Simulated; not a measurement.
# Collinear magnetic orders of TiAu

Aim: find out whether TiAu carries moments, and which collinear order costs least.

Method: PBE; plane-wave spin-polarised DFT, collinear, default PAW files, self-consistent single point.

**What experiment says.**

“Novel Itinerant Antiferromagnet TiAu” (2014, arxiv:1409.0811) reports for TiAu, orthorhombic Pmma, by neutron diffraction (arc-melted polycrystal): moment (ordered moment per Ti, spin assumed perpendicular to b) 0.15 μB [estimated from a weak magnetic peak seen in a difference pattern, with an assumed spin …].

Most raw output is cut from this account.

**1. The starting structure**

Symmetry: Pmma, No. 51, orthorhombic system. Conventional cell: a = 4.615 Å, b = 2.955 Å, c = 4.948 Å, α = 90.00°, β = 90.00°, γ = 90.00°. Nearest to Ti lie 8 Au at 2.83 to 2.90 Å and 4 Ti at 2.91 to 2.96 Å. Nearest to Au lie 8 Ti at 2.83 to 2.90 Å and 4 Au at 2.89 to 2.96 Å. Farther neighbours are not listed.

**2. Run 1 (ferro ++)**

The first start has every moment pointing the same way.

input.yaml

```yaml
crystal:
  lattice:
    - [4.61507137, 0.0, 0.0]
    - [0.0, 2.9551944, 0.0]
    - [0.0, 0.0, 4.947513]
  atoms:
    - { symbol: Ti, position: [0.25, 0.0, 0.82019051], spin: 1.0 }
    - { symbol: Ti, position: [0.75, 0.0, 0.17980949], spin: 1.0 }
    - { symbol: Au, position: [0.25, 0.5, 0.32411048] }
    - { symbol: Au, position: [0.75, 0.5, 0.67588952] }
magnetization:
  spin_polarized: true
kpoints:
  mp_grid: { grid: [10, 16, 10] }
hamiltonian:
  xc: pbe
scf:
  occupations: { method: fermi_dirac, width: 0.1 }
checkpoint:
  write: ground.run
  compress: false
  write_wavefunctions: false
  write_every: 100000
```

Launch:

```bash
$ dft run input.yaml --threads 2 --pin off --max-ram 5120MiB --backend cpu --events-out ev --progress --plain --runs-dir out
```

Elapsed: 64 s, on 2 threads of Arm Neoverse V2, shared host; peak memory 1.2 GiB; 2.1 min of CPU time.

Site moment by atom:

| atom | site moment (μB) |
| --- | --- |
| Ti1 | 0.713 |
| Ti2 | 0.713 |
| Au3 | 0.030 |
| Au4 | 0.030 |

The run ends ferromagnetic, with moments up to 0.713 μB.

**3. Order 2, typed as antiferro q=(0,1/2,0) +−−+**

Wavevectors q are in fractions of the reciprocal vectors of the first cell as typed.

Now an order with opposed moments, at the same cutoff and smearing.

This order needs a doubled cell of 8 atoms.

input.yaml, the sections that differ from step 2:

```yaml
crystal:
  lattice:
    - [4.61507137, 0.0, 0.0]
    - [0.0, 5.9103888, 0.0]
    - [0.0, 0.0, 4.947513]
  atoms:
    - { symbol: Ti, position: [0.25, 0.0, 0.82019051], spin: 1.0 }
    - { symbol: Ti, position: [0.25, 0.5, 0.82019051], spin: -1.0 }
    - { symbol: Ti, position: [0.75, 0.0, 0.17980949], spin: -1.0 }
    - { symbol: Ti, position: [0.75, 0.5, 0.17980949], spin: 1.0 }
    - { symbol: Au, position: [0.25, 0.25, 0.32411048] }
    - { symbol: Au, position: [0.25, 0.75, 0.32411048] }
    - { symbol: Au, position: [0.75, 0.25, 0.67588952] }
    - { symbol: Au, position: [0.75, 0.75, 0.67588952] }
kpoints:
  mp_grid: { grid: [10, 8, 10] }
# magnetization, hamiltonian, scf, checkpoint: as in step 2
```

It took 3.5 min on 2 threads; peak memory 3.3 GiB.

The run was cut off at the time limit after its SCF loop had closed; no result of it is taken.

**4. Start 3: antiferro q=(0,1/2,0) +−+−**

The density is converged from the given moments; the state reached depends on that start.

This order needs a doubled cell of 8 atoms.

Edit input.yaml of step 3 so:

```diff
@@ -8,4 +8,4 @@
     - { symbol: Ti, position: [0.25, 0.5, 0.82019051], spin: -1.0 }
-    - { symbol: Ti, position: [0.75, 0.0, 0.17980949], spin: -1.0 }
-    - { symbol: Ti, position: [0.75, 0.5, 0.17980949], spin: 1.0 }
+    - { symbol: Ti, position: [0.75, 0.0, 0.17980949], spin: 1.0 }
+    - { symbol: Ti, position: [0.75, 0.5, 0.17980949], spin: -1.0 }
     - { symbol: Au, position: [0.25, 0.25, 0.32411048] }
```

Elapsed: 2 min, on 2 threads; peak memory 2.1 GiB; 4 min of CPU time.

Site moment by atom:

| atom | site moment (μB) |
| --- | --- |
| Ti1 | 0.574 |
| Ti2 | -0.574 |
| Ti3 | 0.574 |
| Ti4 | -0.574 |
| Au5 | 0.000 |
| Au6 | 0.000 |
| Au7 | 0.000 |
| Au8 | 0.000 |

The run ends antiferromagnetic, with moments up to 0.574 μB, 2.83 meV an atom above the first run in free energy.

**5. Start 4: antiferro +−**

input.yaml, the sections that differ from step 4:

```yaml
crystal:
  lattice:
    - [4.61507137, 0.0, 0.0]
    - [0.0, 2.9551944, 0.0]
    - [0.0, 0.0, 4.947513]
  atoms:
    - { symbol: Ti, position: [0.25, 0.0, 0.82019051], spin: 1.0 }
    - { symbol: Ti, position: [0.75, 0.0, 0.17980949], spin: -1.0 }
    - { symbol: Au, position: [0.25, 0.5, 0.32411048] }
    - { symbol: Au, position: [0.75, 0.5, 0.67588952] }
kpoints:
  mp_grid: { grid: [10, 16, 10] }
# magnetization, hamiltonian, scf, checkpoint: as in step 4
```

Run time: 3.5 min. Hardware: 2 threads; peak memory 1.2 GiB.

Residual by cycle:

cycle, log10 residual and a bar from the least value:
```
        1        2.0 ##############################
        3        0.2 #######################
        4       -0.6 #####################
        6       -1.9 ################
        8       -4.3 #######
        9       -4.8 #####
       11       -6.0 #
       12       -6.4 
       14       -4.8 ######
       16       -3.4 ###########
       17       -3.3 ###########
       19       -3.5 ##########
```

The run was cut off at its time limit.

After 19 cycles the residual stands at 3.4e-4.

**6. Order 5, typed as antiferro q=(1/2,1/2,0) +−+−**

The cell is doubled to 8 atoms to hold this order.

This run holds the same structure in another cell (a 4.615 → 9.230 Å, b 5.910 → 5.480 Å, γ 90.0 → 32.6°).

input.yaml, the sections that differ from step 5:

```yaml
crystal:
  lattice:
    - [9.23014274, 0.0, 0.0]
    - [4.61507137, 2.9551944, 0.0]
    - [0.0, 0.0, 4.947513]
  atoms:
    - { symbol: Ti, position: [0.125, 0.0, 0.82019051], spin: 1.0 }
    - { symbol: Ti, position: [0.625, 0.0, 0.82019051], spin: -1.0 }
    - { symbol: Ti, position: [0.375, 0.0, 0.17980949], spin: 1.0 }
    - { symbol: Ti, position: [0.875, 0.0, 0.17980949], spin: -1.0 }
    - { symbol: Au, position: [0.875, 0.5, 0.32411048] }
    - { symbol: Au, position: [0.375, 0.5, 0.32411048] }
    - { symbol: Au, position: [0.125, 0.5, 0.67588952] }
    - { symbol: Au, position: [0.625, 0.5, 0.67588952] }
kpoints:
  mp_grid: { grid: [9, 18, 9] }
# magnetization, hamiltonian, scf, checkpoint: as in step 5
```

It took 3.5 min on 2 threads; peak memory 3.7 GiB.

Residual by cycle:

cycle, log10 residual and a bar from the least value:
```
        1        2.3 ##############################
        2        1.6 ############################
        3        0.5 ########################
        4       -0.3 ######################
        5       -1.0 ####################
        6       -1.6 ##################
        7       -2.6 ###############
        8       -4.2 #########
        9       -5.4 #####
       10       -6.2 ###
       11       -7.1
```

The run was cut off at its time limit.

After 11 cycles the residual stands at 7.2e-8.

The program's message: “Error: SIGTERM received: cancelled by the caller after 11 completed SCF iterations”

**7. The states side by side**

Lowest of the starts tried; no proof of the ground state. Ranking, by row:

| typed order | final state | order kept | energy over the lowest (meV an atom) | energy (meV a magnetic atom) | largest moment (μB) | net moment (μB a cell) | atoms |
| --- | --- | --- | --- | --- | --- | --- | --- |
| ferro ++ | ferromagnetic | yes | 0 | 0 | 0.713 | 1.797 | 4 |
| antiferro q=(0,1/2,0) +-+- | antiferromagnetic | yes | 2.826 | 5.651 | 0.574 | 0 | 8 |

**8. Results**

```
lowest state found                : ferromagnetic (typed ferro ++)
largest site moment in that state : 0.713 μB
net moment a cell in that state   : 1.8 μB
next state                        : antiferromagnetic, 5.65 meV a magnetic atom higher
```

**Reading.** Of the runs that finished, the ferromagnetic state from the start «ferro ++» lies lowest, with moments up to 0.713 μB, 5.7 meV a magnetic atom below the next, an antiferromagnetic state. Not in the ranking, since the run did not finish: «antiferro q=(0,1/2,0) +−−+», «antiferro +−» and «antiferro q=(1/2,1/2,0) +−+−». These are free energies at a smearing of 0.1 eV; extrapolated to zero width the step to the next state is 9.64 meV a magnetic atom.

Caveats: Only free energies at a smearing of 0.1 eV are compared; with states at the Fermi level the differences shift at zero width. Only 2 distinct collinear end states were compared; further patterns, canted and longer-period orders are not in the ranking. Computed site moments are spin alone, inside a sphere; measured ones hold the orbital part as well. The cell is a computed entry of a database, at its computed volume; whether it is the phase that this substance takes at low temperature was not checked, so the results belong to this structure alone.

Comparison with the measured values:

| quantity | measured | PBE |
| --- | --- | --- |
| moment (Ti) (μB) | 0.15 | 0.71 (+375.1 %) |

Measured values from arxiv:1409.0811 (2014).

**Verdict.** The moment is off by +375.1 %: a clear miss. No cell relaxation is part of this session.

[Logs and program files are shortened in this print: banners, set-up blocks, solver, clock and traceback lines can be left out without a mark of their own.]

[Logs are printed without paths, hosts, clocks, repeated set-up lines and the standing remarks that a program may print on its own settings, such as how far it seeks lower states.]

[Hosts, paths, dates, database ids (printed as entryN), source tags and the programs' standing remarks are cut or masked in the printed files.]

[Where a cell is said to come from a database of computed structures, the database is the Materials Project.]
